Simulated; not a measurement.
# Bi2S3 (Bismuthinite): a sound gap and some common mistakes

A sound PBE run on Bi2S3 (Bismuthinite) is set beside faulty ones.

Calculated with an electronic-structure code; DFT, PBE, plane waves, PAW.

The database entry behind the starting cell differs from later determinations by our own check (about 0.4 % long), so it need not match the best structure at ambient conditions.

## (1) The starting structure

It takes space group Pnma (No. 62, orthorhombic). Conventional cell: a = 11.345 Å, b = 3.994 Å, c = 11.193 Å, α = 90.00°, β = 90.00°, γ = 90.00°. Nearest to Bi lie 6 S at 2.67 to 3.07 Å. Nearest to Bi lie 7 S at 2.60 to 3.34 Å. Nearest to S lie 3 Bi at 2.70 to 2.76 Å. Nearest to S lie 5 Bi at 2.60 to 3.07 Å. Nearest to S lie 5 Bi at 2.67 to 3.34 Å. Farther neighbours and most contacts between anions are not listed.

The cell and positions come from the Crystallography Open Database and are kept as given unless a step says otherwise. Spin-orbit coupling is left out unless a step names it. The default PAW set here is soft_2. Its files were made with PBE.

## (2) The sound run: PBE bands

Levels along a band path, at the cheap level, show where the edges lie and whether the meshes to come will hold them.

input.yaml reads:

```yaml
crystal:
  lattice:
    - [11.345, 0.0, 0.0]
    - [0.0, 3.994, 0.0]
    - [0.0, 0.0, 11.193]
  atoms:
    - { symbol: Bi, position: [0.4835, 0.25, 0.3257] }
    - { symbol: Bi, position: [0.0165, 0.75, 0.8257] }
    - { symbol: Bi, position: [0.9835, 0.25, 0.1743] }
    - { symbol: Bi, position: [0.5165, 0.75, 0.6743] }
    - { symbol: Bi, position: [0.3407, 0.75, 0.0339] }
    - { symbol: Bi, position: [0.1593, 0.25, 0.5339] }
    - { symbol: Bi, position: [0.8407, 0.75, 0.4661] }
    - { symbol: Bi, position: [0.6593, 0.25, 0.9661] }
    - { symbol: S, position: [0.2835, 0.25, 0.1943] }
    - { symbol: S, position: [0.2165, 0.75, 0.6943] }
    - { symbol: S, position: [0.7835, 0.25, 0.3057] }
    - { symbol: S, position: [0.7165, 0.75, 0.8057] }
    - { symbol: S, position: [0.5495, 0.75, 0.1286] }
    - { symbol: S, position: [0.9505, 0.25, 0.6286] }
    - { symbol: S, position: [0.0495, 0.75, 0.3714] }
    - { symbol: S, position: [0.4505, 0.25, 0.8714] }
    - { symbol: S, position: [0.3767, 0.75, 0.4414] }
    - { symbol: S, position: [0.1233, 0.25, 0.9414] }
    - { symbol: S, position: [0.8767, 0.75, 0.0586] }
    - { symbol: S, position: [0.6233, 0.25, 0.5586] }
kpoints:
  mp_grid: { grid: [2, 6, 2] }
  band_path:
    path:
      - [[0.0, 0.0, 0.0], [0.5, 0.0, 0.0], [0.5, 0.5, 0.0], [0.0, 0.5, 0.0], [0.0, 0.0, 0.0], [0.0, 0.0, 0.5], [0.5, 0.0, 0.5], [0.5, 0.5, 0.5], [0.0, 0.5, 0.5], [0.0, 0.0, 0.5]]
      - [[0.5, 0.0, 0.0], [0.5, 0.0, 0.5]]
      - [[0.0, 0.5, 0.0], [0.0, 0.5, 0.5]]
      - [[0.5, 0.5, 0.0], [0.5, 0.5, 0.5]]
    npoints: 10
hamiltonian:
  xc: pbe
scf:
  occupations: { method: fermi_dirac, width: 0.02 }
  n_extra_bands: 10
output:
  eigenvalues: true
  forces: true
  stress: true
  write_density: true
  write_potential: true
  elf: true
  volumetric_format: npy
```

On the command line:

```console
$ dft run input.yaml --threads 3 --pin off --max-ram 92160MiB --backend cuda --events-out ev --progress --plain --runs-dir out --devices 1 --max-vram 13GiB
```

Numbers of over 12 decimals in the logs are rounded to 6 here.

Log:

```text
scf.n_extra_bands = 10 over 96 filled bands (N_el = 192.0): the run solves 106 bands
GPUs: using 1 of 1 available (devices: 1).
Engine: dft, x86_64-unknown-linux-gnu
Pseudopotentials: kind: paw
Pseudopotential: Bi, paw, valence charge 15, recommended cutoff 420 eV (normal), Bi.paw
Pseudopotential: S, paw, valence charge 6, recommended cutoff 420 eV (normal), S.paw
Functional definition: PBE
  parameter kappa = 0.804
  parameter beta = 0.066725
  exchange = pbe_x(kappa = kappa, mu = beta*pi^2/3)
  correlation = pbe_c(beta = beta)
device memory: the entry about to start is reckoned to put 7.0 GiB on a device that reports 54.6 GiB free (of which the cap on the GPU budget leaves the run 13.0 GiB)
GPU FFT provider: cuFFT
GPU libraries: cuBLAS 13.8.2, cuFFT 12.4.0, cuSOLVER 12.3.4
Crystal: 20 atoms, lattice volume = 507.176 Å³
Basis set: ecut = 420 eV, 9929 PW (Γ), exchange–correlation on 160×54×150 points (8 copies of the dense FFT grid, shifted against one another)
Bands: 106, of which v1, the nominal top of the filled ones, is band 96 counted from 1 (95 counted from 0)
Symmetry: 8 space group operations
Space group: Pnma (ITA 62), of the structure as read, at distance tolerance 8.0e-5 Å
k-points: 16 of 24
Non-local potential: Bi, projectors of the file, l = 0: 2, l = 1: 2, l = 2: 2, l = 3: 2
Non-local potential: S, projectors of the file, l = 0: 2, l = 1: 2, l = 2: 2
PAW form: soft (Blöchl's): semilocal exchange-correlation on the pseudo side does not see the compensation charge
PAW one-centre angular grid: Bi, 590 points (default); XC on 64 Gauss nodes
PAW one-centre angular grid: S, 110 points (default); XC on 64 Gauss nodes
Initial density: superposition of atomic densities (neutral atoms: chi_scale 0, normalization atom), corrected by the library's trained network
Initial wavefunctions: pseudopotential atomic-orbital guess
GPU buffer pool allocated for 162000 grid points (all kernels)
GPU transforms: local potential and band sums: pruned to the plane-wave sphere, on 75×27×75
Functional: x = pbe(κ = 0.804, μ = 0.219515), c = pbe(β = 0.066725)
SCF iter   1: F=—  HF=-110004.219245 eV  |F-HF|=—  |Δ(HF+E_count)|=         —  Δρ=1.23e-3  dr2=6.82e-3  ethr=1.77e-3  ⟨swp⟩=6.3  Hψ=6921  notcnv=0
preconditioner: auto → Resta (q_TF=auto, 2.321 Å⁻¹)  ε∞=3.3  [insulator: Δε(μ)=1.425 eV  Ē_g=15.077 eV  σ=0.020 eV  W_gap=1.00  n_scr=114 (ndim 8)  ℏωp=22.8 eV  f_vac=0.012  D(μ)=0.00/eV (n_scr^D=0)  ε∞_Penn≈3.3]
SCF iter   2: F=—  HF=-110004.216433 eV  |F-HF|=—  |Δ(HF+E_count)|=   2.81e-3  Δρ=6.70e-4  dr2=1.28e-3  ethr=3.55e-6  ⟨swp⟩=2.2  Hψ=3666  notcnv=0  defer=60
SCF iter   3: F=—  HF=-110004.217664 eV  |F-HF|=—  |Δ(HF+E_count)|=   1.23e-3  Δρ=3.34e-4  dr2=3.29e-4  ethr=6.64e-7  ⟨swp⟩=3.0  Hψ=3299  notcnv=0  defer=60
SCF iter   4: F=—  HF=-110004.218426 eV  |F-HF|=—  |Δ(HF+E_count)|=   7.61e-4  Δρ=6.68e-5  dr2=2.37e-5  ethr=1.71e-7  ⟨swp⟩=2.0  Hψ=2521  notcnv=0  defer=60
SCF iter   5: F=—  HF=-110004.218814 eV  |F-HF|=—  |Δ(HF+E_count)|=   3.88e-4  Δρ=2.39e-5  dr2=6.89e-6  ethr=1.23e-8  ⟨swp⟩=2.0  Hψ=3161  notcnv=0  defer=60
SCF iter   6: F=—  HF=-110004.218818 eV  |F-HF|=—  |Δ(HF+E_count)|=   4.42e-6  Δρ=8.46e-6  dr2=7.58e-7  ethr=3.59e-9  ⟨swp⟩=2.0  Hψ=2329  notcnv=0  defer=60
SCF iter   7: F=—  HF=-110004.218819 eV  |F-HF|=—  |Δ(HF+E_count)|=   7.04e-7  Δρ=4.62e-6  dr2=1.83e-7  ethr=3.95e-10  ⟨swp⟩=2.4  Hψ=2742  notcnv=0  defer=60
SCF iter   8: F=-110004.218819 eV  HF=-110004.218819 eV  |F-HF|=2.14e-9  |Δ(HF+E_count)|=   4.49e-8  Δρ=1.84e-6  dr2=1.12e-8  ethr=5.21e-11  ⟨swp⟩=15.9  Hψ=18782  notcnv=0
SCF 1 converged in 8 iterations: F = -110004.218819 eV  dr2 = 1.12e-8
[...]
device memory: the entry about to start is reckoned to put 7.0 GiB on a device that reports 64.3 GiB free (of which the cap on the GPU budget leaves the run 13.0 GiB)
NSCF: frozen V_eff on 124 k-points
SCF converged after 8 iterations
Free energy (F): -110004.218819 eV
Harris-Foulkes:  -110004.218819 eV  (|F-HF|=2.14e-9)
Internal energy: -110004.218819 eV  (E = F + TS)
E sigma→0 (E₀):  -110004.218819 eV
Fermi energy:    8.281720 eV
--- Per-component energies (eV) ---
  E_band       = -931.240535
  E_kinetic    = 3683.815585
  E_local      = -14399.547366  (includes V_loc(G=0)·N_el)
  E_nonlocal   = 4843.263893
  E_hartree    = 4747.786061
  E_xc         = -2379.065561
  E_vxc        = -2205.782596  (∫ρ·V_xc dr)
  E_paw        = -92506.944080  (= ΣΔE_a)
  E_vpaw       = -2348.566549  (= ΣTr[D̂ρ^β])
  E_aug_tail   = -0.003399  (compensation charges beyond the density's cutoff)
  E_ewald      = -13993.523952
  E_smearing   = -0.000000  (= −TS)
  E_closure    = 0.000000  (closes the sum)
  Σ components = -110004.218819   (vs F -110004.218819, Δ=0.00e0)
--- Forces (eV/Å), atoms counted from 1 ---
  atom   1  Bi     0.15685974     0.00000000    -0.06437265
  atom   2  Bi    -0.15685974    -0.00000000    -0.06437265
  atom   3  Bi     0.15685974     0.00000000     0.06437265
  atom   4  Bi    -0.15685974     0.00000000     0.06437265
  atom   5  Bi    -0.16193282     0.00000000    -0.04248117
  atom   6  Bi     0.16193282     0.00000000    -0.04248117
  atom   7  Bi    -0.16193282    -0.00000000     0.04248117
  atom   8  Bi     0.16193282    -0.00000000     0.04248117
[...]
atom  17  S     -0.04092672     0.00000000     0.18576519
  atom  18  S      0.04092672     0.00000000     0.18576519
  atom  19  S     -0.04092672     0.00000000    -0.18576519
  atom  20  S      0.04092672    -0.00000000    -0.18576519
  max |Σ_I F_I| component: 3.47e-17 eV/Å
--- Stress (GPa, compression-positive) ---
        1.940416       0.000000      -0.000000
        0.000000       1.494432      -0.000000
       -0.000000      -0.000000       1.143424
  P = ⅓ Tr σ = 1.5261 GPa (15.261 kbar)
--- Band table (eV; the first three rows and the last of 16) ---
  k-point 0: bands = [... 92 lower, 7.3573, 7.3674, 7.4345, 7.4787, 8.9861, 9.3104, 9.4581, 9.7201, ... 6 higher]
  k-point 1: bands = [... 92 lower, 7.2589, 7.2589, 7.4831, 7.4831, 9.1504, 9.1504, 9.9189, 9.9189, ... 6 higher]
  k-point 2: bands = [... 92 lower, 7.2210, 7.2340, 7.3866, 7.4159, 9.2991, 9.3736, 9.9383, 10.1938, ... 6 higher]
  k-point 15: bands = [... 92 lower, 6.9720, 6.9720, 6.9720, 6.9720, 9.8503, 9.8503, 9.8503, 9.8503, ... 6 higher]
```

Wall time 18 s (1 × NVIDIA H100 80GB HBM3 (shared by 6 runs) with 3 threads of AMD EPYC 7R13 (Zen 3), shared host); peak memory 1.4 GiB.

This step gave:

```
pressure             : 1.526 GPa
filled bands         : 96
gap                  : 1.390 eV
valence top at       : k = (0.350, 0.000, 0.000)
conduction bottom at : k = (0.000, 0.000, 0.150)
least direct gap     : 1.423 eV
```

The gap is indirect, with the least direct gap 0.03 eV higher.

## (3) Faulty input 1

input.yaml, the sections that differ from step 2:

```yaml
kpoints:
  mp_grid: { grid: [2, 6, 2] }
  band_path:
    path:
      - [0.0, 0.0, 0.0]
      - [0.5, 0.0, 0.0]
      - [0.5, 0.5, 0.0]
      - [0.0, 0.5, 0.0]
      - [0.0, 0.0, 0.5]
      - [0.5, 0.0, 0.5]
      - [0.5, 0.5, 0.5]
      - [0.0, 0.5, 0.5]
      - [0.35, 0.0, 0.0]
      - [0.0, 0.0, 0.15]
      - [0.0, 0.0, 0.2]
    npoints: 1
scf:
  occupations: { method: fixed }
  n_extra_bands: 10
  max_iter: 3
output:
  eigenvalues: true
  forces: true
  stress: true
# crystal, hamiltonian: as in step 2
```

Log:

```text
scf.n_extra_bands = 10 over 96 filled bands (N_el = 192.0): the run solves 106 bands
GPUs: using 1 of 1 available (devices: 1).
Engine: dft, x86_64-unknown-linux-gnu
Pseudopotentials: kind: paw
Pseudopotential: Bi, paw, valence charge 15, recommended cutoff 420 eV (normal), Bi.paw
Pseudopotential: S, paw, valence charge 6, recommended cutoff 420 eV (normal), S.paw
Functional definition: PBE
  parameter kappa = 0.804
  parameter beta = 0.066725
  exchange = pbe_x(kappa = kappa, mu = beta*pi^2/3)
  correlation = pbe_c(beta = beta)
device memory: the entry about to start is reckoned to put 7.0 GiB on a device that reports 41.6 GiB free (of which the cap on the GPU budget leaves the run 13.0 GiB)
GPU FFT provider: cuFFT
GPU libraries: cuBLAS 13.8.2, cuFFT 12.4.0, cuSOLVER 12.3.4
Crystal: 20 atoms, lattice volume = 507.176 Å³
Basis set: ecut = 420 eV, 9929 PW (Γ), exchange–correlation on 160×54×150 points (8 copies of the dense FFT grid, shifted against one another)
Bands: 106, of which v1, the nominal top of the filled ones, is band 96 counted from 1 (95 counted from 0)
Symmetry: 8 space group operations
Space group: Pnma (ITA 62), of the structure as read, at distance tolerance 8.0e-5 Å
k-points: 16 of 24
Non-local potential: Bi, projectors of the file, l = 0: 2, l = 1: 2, l = 2: 2, l = 3: 2
Non-local potential: S, projectors of the file, l = 0: 2, l = 1: 2, l = 2: 2
PAW form: soft (Blöchl's): semilocal exchange-correlation on the pseudo side does not see the compensation charge
PAW one-centre angular grid: Bi, 590 points (default); XC on 64 Gauss nodes
PAW one-centre angular grid: S, 110 points (default); XC on 64 Gauss nodes
Initial density: superposition of atomic densities (neutral atoms: chi_scale 0, normalization atom), corrected by the library's trained network
Initial wavefunctions: pseudopotential atomic-orbital guess
GPU buffer pool allocated for 162000 grid points (all kernels)
GPU transforms: local potential and band sums: pruned to the plane-wave sphere, on 75×27×75
Functional: x = pbe(κ = 0.804, μ = 0.219515), c = pbe(β = 0.066725)
SCF iter   1: F=—  HF=-110004.213502 eV  |F-HF|=—  |Δ(HF+E_count)|=         —  Δρ=1.19e-3  dr2=6.66e-3  ethr=1.77e-3  ⟨swp⟩=9.5  Hψ=17996  notcnv=0
preconditioner: auto → Resta (q_TF=auto, 2.321 Å⁻¹)  ε∞=3.3  [insulator: Δε(μ)=1.425 eV  Ē_g=15.077 eV  n_scr=114 (ndim 8)  ℏωp=22.8 eV  f_vac=0.012  ε∞_Penn≈3.3]
SCF iter   2: F=—  HF=-110004.216399 eV  |F-HF|=—  |Δ(HF+E_count)|=   2.90e-3  Δρ=6.27e-4  dr2=1.10e-3  ethr=3.47e-6  ⟨swp⟩=4.9  Hψ=8931  notcnv=0
SCF iter   3: F=—  HF=-110004.218222 eV  |F-HF|=—  |Δ(HF+E_count)|=   1.82e-3  Δρ=3.02e-4  dr2=2.95e-4  ethr=5.73e-7  ⟨swp⟩=4.0  Hψ=6844  notcnv=0
Error: did not converge after 3 iterations: dr2 = 2.95e-4 (threshold 1.00e-7), under the density mixer `msr1`, which `scf.mixing.algorithm: auto` chose by the deck's other keys (type `scf.mixing.algorithm: msr1` to keep it); at k-index 0, counted from 0 in this SCF's own list of k-points, the highest band that the last eigensolve's fill by count filled, 7.477499 eV, and the lowest that it left empty, 8.984282 eV, lay [...]
```

The job ended after 5.1 s (1 × NVIDIA H100 80GB HBM3 (shared by 6 runs) with 3 threads; peak memory 0.96 GiB).

**Question.** What is the fault?

The run stopped without converging, so none of its numbers is a property of the system.

The program's message: “Error: did not converge after 3 iterations: dr2 = 2.95e-4 (threshold 1.00e-7), under the density mixer `msr1`, which `scf.mixing.algorithm: auto` chose by the deck's other keys (type `scf.mixing.algor …”

The fault: too few SCF iterations. The loop ends before the density is self-consistent.

(Continued in part 2 of 2.)

[Paths, hosts, dates, memory and timing lines, banners, echoed tables and standing remarks are left out of the program output.]

[Logs are printed without paths, hosts, clocks, repeated set-up lines and the standing remarks that a program may print on its own settings, such as how far it seeks lower states.]

[Runs of the session that timed out or met a known fault of the program may be left out.]

[Cells called generated may have been cut or substituted from an entry of the Crystallography Open Database or the Materials Project.]

[Hosts, paths, dates, database ids (printed as entryN), source tags and the programs' standing remarks are cut or masked in the printed files.]
